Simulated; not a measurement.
**GdZn: which magnetic order is lowest**

Aim: find out whether GdZn carries moments, and which collinear order costs least.

Main program and level: unnamed code; PBEsol with U = 6 eV on Gd f; plane-wave spin-polarised DFT, collinear, default PAW files, self-consistent single point.

Report form: the programs' logs are mostly left out.

**1. Starting point**

Symmetry: Pm-3m, No. 221, cubic system. The conventional cell has a = 3.584 Å, b = 3.584 Å, c = 3.584 Å, α = 90.00°, β = 90.00°, γ = 90.00°. Gd has 8 Zn at 3.10 Å nearest. Zn has 8 Gd at 3.10 Å nearest. Farther neighbours are not listed.

**2. Run 1 (ferro +)**

The density is converged from the given moments; the state reached depends on that start.

All moments start parallel, the simplest order.

Contents of input.yaml:

```yaml
crystal:
  lattice:
    - [3.58385041, 0.0, 0.0]
    - [0.0, 3.58385041, 0.0]
    - [0.0, 0.0, 3.58385041]
  atoms:
    - { symbol: Gd, position: [0.0, 0.0, 0.0], spin: 7.0 }
    - { symbol: Zn, position: [0.5, 0.5, 0.5] }
magnetization:
  spin_polarized: true
kpoints:
  mp_grid: { grid: [12, 12, 12] }
hamiltonian:
  xc: pbesol
  hubbard:
    sites: [{ species: Gd, l: f, u_eff: 6.0 }]
    projectors: ortho-atomic
scf:
  occupations: { method: fermi_dirac, width: 0.1 }
  lower_state_search: "off"
checkpoint:
  write: ground.run
  compress: false
  write_wavefunctions: false
  write_every: 100000
```

Command:

```bash
$ dft run input.yaml --threads 4 --pin off --max-ram 8192MiB --backend cpu --events-out ev --progress --plain --runs-dir out
```

It took 5 s on 4 threads of Arm Neoverse V1, shared host; peak memory 0.46 GiB.

Site moment by atom:

```tsv
atom	site moment (μB)
Gd1	7.27
Zn2	0.05
```

The run ends ferromagnetic, with moments up to 7.27 μB.

**3. Start 2: antiferro q=(1/2,1/2,1/2) +−**

Wavevectors q are in fractions of the reciprocal vectors of the first cell as typed.

Opposed moments come next; the k mesh has the same density, so that energies compare.

This order needs a doubled cell of 4 atoms.

input.yaml, the sections that differ from step 2:

```yaml
crystal:
  lattice:
    - [7.16770082, 0.0, 0.0]
    - [3.58385041, 3.58385041, 0.0]
    - [3.58385041, 0.0, 3.58385041]
  atoms:
    - { symbol: Gd, position: [0.0, 0.0, 0.0], spin: 7.0 }
    - { symbol: Gd, position: [0.5, 0.0, 0.0], spin: -7.0 }
    - { symbol: Zn, position: [0.75, 0.5, 0.5] }
    - { symbol: Zn, position: [0.25, 0.5, 0.5] }
kpoints:
  mp_grid: { grid: [6, 12, 12] }
# magnetization, hamiltonian, scf, checkpoint: as in step 2
```

The job ended after 6.6 s (4 threads; peak memory 0.66 GiB; 25 s of CPU time).

Site moment by atom:

```tsv
atom	site moment (μB)
Gd1	7.14
Gd2	-7.14
Zn3	0.00
Zn4	0.00
```

The run ends antiferromagnetic, with moments up to 7.14 μB, 32.0 meV an atom above the first run in free energy.

**4. Order 3, typed as antiferro q=(0,0,1/2) +−**

A self-consistent run from these starting moments shows which magnetic state they lead to.

This order needs a doubled cell of 4 atoms.

This run holds the same structure in another cell (a 7.168 → 3.584 Å, b 5.068 → 3.584 Å, c 5.068 → 7.168 Å, α 60.0 → 90.0°, β 45.0 → 90.0°, γ 45.0 → 90.0°).

input.yaml, the sections that differ from step 3:

```yaml
crystal:
  lattice:
    - [3.58385041, 0.0, 0.0]
    - [0.0, 3.58385041, 0.0]
    - [0.0, 0.0, 7.16770082]
  atoms:
    - { symbol: Gd, position: [0.0, 0.0, 0.0], spin: 7.0 }
    - { symbol: Gd, position: [0.0, 0.0, 0.5], spin: -7.0 }
    - { symbol: Zn, position: [0.5, 0.5, 0.25] }
    - { symbol: Zn, position: [0.5, 0.5, 0.75] }
kpoints:
  mp_grid: { grid: [12, 12, 6] }
# magnetization, hamiltonian, scf, checkpoint: as in step 3
```

Run time: 15 s. Hardware: 4 threads; peak memory 0.96 GiB; 56 s of CPU time.

Site moment by atom:

```tsv
atom	site moment (μB)
Gd1	7.23
Gd2	-7.23
Zn3	0.00
Zn4	0.00
```

The run ends antiferromagnetic, with moments up to 7.23 μB, 13.3 meV an atom above the first run in free energy.

**5. Start 4: antiferro q=(0,1/2,1/2) +−**

This order needs a doubled cell of 4 atoms.

This run holds the same structure in another cell (b 3.584 → 7.168 Å, c 7.168 → 5.068 Å, α 90.0 → 45.0°).

input.yaml, the sections that differ from step 4:

```yaml
crystal:
  lattice:
    - [3.58385041, 0.0, 0.0]
    - [0.0, 7.16770082, 0.0]
    - [0.0, 3.58385041, 3.58385041]
  atoms:
    - { symbol: Gd, position: [0.0, 0.0, 0.0], spin: 7.0 }
    - { symbol: Gd, position: [0.0, 0.5, 0.0], spin: -7.0 }
    - { symbol: Zn, position: [0.5, 0.0, 0.5] }
    - { symbol: Zn, position: [0.5, 0.5, 0.5] }
kpoints:
  mp_grid: { grid: [12, 6, 12] }
# magnetization, hamiltonian, scf, checkpoint: as in step 4
```

Run time: 16 s. Hardware: 4 threads; peak memory 0.97 GiB; 62 s of CPU time.

The run ends antiferromagnetic, with moments up to 7.20 μB, 21.8 meV an atom above the first run in free energy.

**6. Energies of the orders**

Lowest of the starts tried; no proof of the ground state. Ranking, by row:

```tsv
typed order	final state	order kept	energy over the lowest (meV an atom)	energy (meV a magnetic atom)	largest moment (μB)	net moment (μB a cell)	atoms
ferro +	ferromagnetic	yes	0	0	7.274	7.668	2
antiferro q=(0,0,1/2) +-	antiferromagnetic	yes	13.29	26.59	7.226	0	4
antiferro q=(0,1/2,1/2) +-	antiferromagnetic	yes	21.77	43.55	7.203	0	4
antiferro q=(1/2,1/2,1/2) +-	antiferromagnetic	yes	32.02	64.05	7.138	0	4
```

**7. Against a Heisenberg model**

Couplings from a run on the lowest state (constrained moments), the nearest shells, then any above a tenth of the largest J:

```tsv
pair	distance (Å)	mean J (meV)	range within the shell (meV)
Gd–Gd	3.58	3.05	0
Gd–Gd	5.07	-0.251	0
Gd–Gd	6.21	0.133	0
Gd–Gd	7.17	0.0699	0
Gd–Gd	8.01	0.141	0
Gd–Gd	8.78	0.0719	0
Gd–Gd	10.14	0.168	0
Gd–Gd	10.75	-0.00220	0.18
```

With E = −Σ J e·e over ordered pairs, summed pair by pair out to 11.33 Å, the orders cost (meV a magnetic atom):

```tsv
typed order	self-consistent	from the couplings
ferro +	0.0	0.0
antiferro q=(0,0,1/2) +-	26.6	15.8
antiferro q=(0,1/2,1/2) +-	43.5	28.1
antiferro q=(1/2,1/2,1/2) +-	64.0	45.4
```

**8. Summary of results**

| Property | Result |
| --- | --- |
| lowest state found | ferromagnetic (typed ferro +) |
| largest site moment in that state | 7.27 μB |
| net moment a cell in that state | 7.67 μB |
| next state | antiferromagnetic, 26.6 meV a magnetic atom higher |

What this shows: Of the runs that finished, the ferromagnetic state from the start «ferro +» lies lowest, with moments up to 7.27 μB, 27 meV a magnetic atom below the next, an antiferromagnetic state. The moments on Gd change by no more than 2 % between the orders, so they keep their size. The couplings rank the orders as the self-consistent runs do; the largest miss is 18.7 meV, on an order at 64.0 meV. These are free energies at a smearing of 0.1 eV; extrapolated to zero width the step to the next state is 34.6 meV a magnetic atom.

To bear in mind: Only free energies at a smearing of 0.1 eV are compared; with states at the Fermi level the differences shift at zero width. Only 4 distinct collinear end states were compared; further patterns, canted and longer-period orders are not in the ranking. The cell is a computed entry of a database, at its computed volume; whether it is the phase that this substance takes at low temperature was not checked, so the results belong to this structure alone. The program's own search for lower states was off in the run that this rests on. The 4f shell is half filled, so it carries no orbital moment to first order.

[Logs and program files are shortened in this print: banners, set-up blocks, solver, clock and traceback lines can be left out without a mark of their own.]

[Logs are printed without paths, hosts, clocks, repeated set-up lines and the standing remarks that a program may print on its own settings, such as how far it seeks lower states.]

[Hosts, paths, dates, database ids (printed as entryN), source tags and the programs' standing remarks are cut or masked in the printed files.]

[Where a cell is said to come from a database of computed structures, the database is the Materials Project.]
